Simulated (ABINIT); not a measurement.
# Beyond one shot: BaLiF3 (Pm-3m), part 3 of 3

Wanted: G0W0 and self-consistent gaps of BaLiF3 (Pm-3m), with the cost of the cycles.

ABINIT 10.8.3; LDA and many-body steps on it, plane waves. Known limits of the many-body steps: not at the basis limit; no spin-orbit coupling; coarse k mesh.

So far. Step 11 (QSGW, cycle 3): Against the cycle before, the gap moves by +0.049 eV.

## (13) Screening, 2×2×2 mesh, 43 bands, screening to 87.1 eV

This step: RPA screening on LDA from quasiparticle energies and orbitals, plane waves, norm-conserving pseudopotentials.

The input, run.abi:

```
acell 3*1.0 Angstrom
rprim 
  3.988581640000 0.000000000000 0.000000000000
  0.000000000000 3.988581640000 0.000000000000
  0.000000000000 0.000000000000 3.988581640000
ntypat 3
znucl 56 3 9
natom 5
typat 1 2 3 3 3
xred 
  0.000000000000 0.000000000000 0.000000000000
  0.500000000000 0.500000000000 0.500000000000
  0.000000000000 0.500000000000 0.500000000000
  0.500000000000 0.500000000000 0.000000000000
  0.500000000000 0.000000000000 0.500000000000
pp_dirpath "pseudos"
pseudos "Ba.upf, Li.upf, F.upf"
ecut 36
ngkpt 2 2 2
nshiftk 1
shiftk 0 0 0
kptopt 1
chksymbreak 0
istwfk *1
occopt 1
irdwfk 1
optdriver 3
nband 43
ecuteps 3.2
inclvkb 2
awtr 1
symchi 1
irdqps 1
gwcalctyp 28
nqptdm 3
qptdm 
  0.5000000000 0.0000000000 0.0000000000
  0.5000000000 0.5000000000 0.0000000000
  0.5000000000 0.5000000000 0.5000000000
indata_prefix "in"
outdata_prefix "out"
tmpdata_prefix "tmp"
```

The input, mrgscr.stdin:

```
2
merged
q0_SCR
out_SCR
1
```

Started as:

```
> OMP_NUM_THREADS=1 mpirun -n 4 abinit run.abi > log; mrgscr < mrgscr.stdin
```

Numbers of over 12 decimals in the logs are rounded to 6 here.

Output:

```text
.Version 10.8.3 of ABINIT. v10.8.2 released Aug 2026.

 Symmetries : space group Pm -3 m (#221); Bravais cP (primitive cubic)
[... echo of the input left out ...]
== DATASET  1 ==================================================================
-   mpi_nproc: 4, omp_nthreads: 1 (-1 if OMP is not activated)

--- !DatasetInfo
iteration_state: {dtset: 1, }
dimensions: {natom: 5, nkpt: 4, mband: 43, nsppol: 1, nspinor: 1, nspden: 1, mpw: 4468, }
cutoff_energies: {ecut:  36.0, pawecutdg:  -1.0, }
[...]
q-point number  1        q = ( 0.500000, 0.000000, 0.000000) [r.l.u.]
--------------------------------------------------------------------------------
[... chi0 elements left out ...]
  Average fulfillment of the sum rule on Im[epsilon] for q-point    2 :     46.57  [%]

--------------------------------------------------------------------------------
  q-point number  2        q = ( 0.500000, 0.500000, 0.000000) [r.l.u.]
--------------------------------------------------------------------------------
[... chi0 elements left out ...]
  Average fulfillment of the sum rule on Im[epsilon] for q-point    3 :     42.21  [%]

 [... 1 further q-points ...]
```

Elapsed: 2.9 s, on 4 MPI ranks of Arm Neoverse V2, shared host; peak memory 0.13 GiB; 11 s of CPU time.

Numbers from this step:

| Item | Value |
| --- | --- |
| plasma frequency | 27.18 eV |
| plane waves in the screening matrix | 123 |

This screening reads the quasiparticle levels of the cycle before.

## (14) QSGW, cycle 4

This step: QSGW on LDA, plane waves, norm-conserving pseudopotentials.

Changes to run.abi since step 13:

```diff
@@ -26,12 +26,10 @@
 irdwfk 1
-optdriver 3
+optdriver 4
 nband 43
-ecuteps 3.2
-inclvkb 2
-awtr 1
-symchi 1
-irdqps 1
 gwcalctyp 28
-nqptdm 3
-qptdm 
+ecutsigx 36
+symsigma 0
+nkptgw 4
+kptgw 
+  0.0000000000 0.0000000000 0.0000000000
   0.5000000000 0.0000000000 0.0000000000
@@ -39,2 +37,11 @@
   0.5000000000 0.5000000000 0.5000000000
+bdgw 
+  6 26
+  6 26
+  6 26
+  6 26
+ecuteps 3.2
+irdscr 1
+ppmodel 1
+irdqps 1
 indata_prefix "in"
```

Started as:

```
> OMP_NUM_THREADS=1 mpirun -n 4 abinit run.abi > log
```

Output:

```text
.Version 10.8.3 of ABINIT. v10.8.2 released Aug 2026.

 Symmetries : space group Pm -3 m (#221); Bravais cP (primitive cubic)
[... echo of the input left out ...]
== DATASET  1 ==================================================================
-   mpi_nproc: 4, omp_nthreads: 1 (-1 if OMP is not activated)

--- !DatasetInfo
iteration_state: {dtset: 1, }
dimensions: {natom: 5, nkpt: 4, mband: 43, nsppol: 1, nspinor: 1, nspden: 1, mpw: 4468, }
cutoff_energies: {ecut:  36.0, pawecutdg:  -1.0, }
[...]
.  kptgw no:  2; Maximum DeltaE = (  -0.008   0.000) for band index: 11
.  kptgw no:  3; Maximum DeltaE = (  -0.008  -0.000) for band index: 12
.  kptgw no:  4; Maximum DeltaE = (  -0.007  -0.000) for band index: 11

== END DATASET(S) ==============================================================
================================================================================

 -outvars: echo values of variables after computation  --------
           etotal      0.0000000000E+00
            nband          43
             nkpt           4
          spgroup         221
 [... the other variables as echoed above ...]

 Calculation completed.
```

Run time: 9.6 s. Hardware: 4 MPI ranks; peak memory 1.1 GiB; 38 s of CPU time.

Numbers from this step:

| Property | Result |
| --- | --- |
| quasiparticle gap on the mesh | 11.55 eV |
| gap of the density functional on the mesh | 6.550 eV |
| k of the valence top | 0, 0, 0 |
| k of the conduction bottom | 0, 0, 0 |
| least direct quasiparticle gap on the computed points | 11.55 eV |

Against the cycle before, the gap moves by +0.014 eV.

## (15) The runs together

Times are wall times on 4 MPI ranks of Arm Neoverse V2, shared host, good to a factor of about two. A run's time includes the screening step that it read.

| run | mesh | bands | screening cutoff (eV) | DFT gap (eV) | gap on the mesh (eV) | direct (eV) | ε∞ used | time |
| --- | --- | --- | --- | --- | --- | --- | --- | --- |
| G0W0 | 2×2×2 | 43 | 87.1 | 6.550 | 10.292 | 10.292 | 2.65 | 6.9 s |
| QSGW, cycle 1 | 2×2×2 | 43 | 87.1 | 6.550 | 10.958 | 10.958 | 2.65 | 14 s |
| QSGW, cycle 2 | 2×2×2 | 43 | 87.1 | 6.550 | 11.492 | 11.492 | 2.21 | 16 s |
| QSGW, cycle 3 | 2×2×2 | 43 | 87.1 | 6.550 | 11.541 | 11.541 | 2.18 | 16 s |
| QSGW, cycle 4 | 2×2×2 | 43 | 87.1 | 6.550 | 11.555 | 11.555 | 2.18 | 16 s |

## (16) Results

| Property | Result |
| --- | --- |
| G0W0 | 10.292 eV |
| QSGW, cycle 1 | 10.958 eV |
| QSGW, cycle 2 | 11.492 eV |
| QSGW, cycle 3 | 11.541 eV |
| QSGW, cycle 4 | 11.555 eV |
| known limits | not at the basis limit; no spin-orbit coupling; coarse k mesh |

**Reading.** Only the bands that the input lists are updated; the others, empty or deep, keep the functional's energies or take a rigid shift. QSGW ends at 11.55 eV, +1.26 eV from G0W0, after 4 cycles that took 58 s beside the first screening; the last moved the gap by 0.014 eV. Bands and cutoff are finite, so the gap is not at the basis limit. The miss can reach some tenths of an eV and take either sign; the mesh is an error of its own. The 2×2×2 mesh is coarse for this cell, which bears on the long-range parts of exchange and screening. This is the ideal cubic cell; many perovskites, halides above all, are cubic only on average, and local tilts or off-centring can widen the gap. In the updated screening the q = 0 part is built from Kohn-Sham bands under a rigid shift, the other q from the quasiparticle levels. The many-body steps are scalar-relativistic: spin-orbit coupling is not in them.

[Paths, hosts, dates, memory and timing lines, banners, echoed tables and standing remarks are left out of the program output.]

[Logs are printed without paths, hosts, clocks, repeated set-up lines and the standing remarks that a program may print on its own settings, such as how far it seeks lower states.]

[Runs of the session that timed out or met a known fault of the program may be left out.]

[Hosts, paths, dates, database ids (printed as entryN), source tags and the programs' standing remarks are cut or masked in the printed files.]

[G0W0 gaps are taken among the corrected bands and points alone; a level outside them can change the order at an edge.]

[Where the unnamed code stands beside ABINIT at settings called matched, ABINIT's density can come from a denser mesh and the files from another edition; pairs whose starting gaps differed by over 0.03 eV were left out, so agreement reads better than it is.]
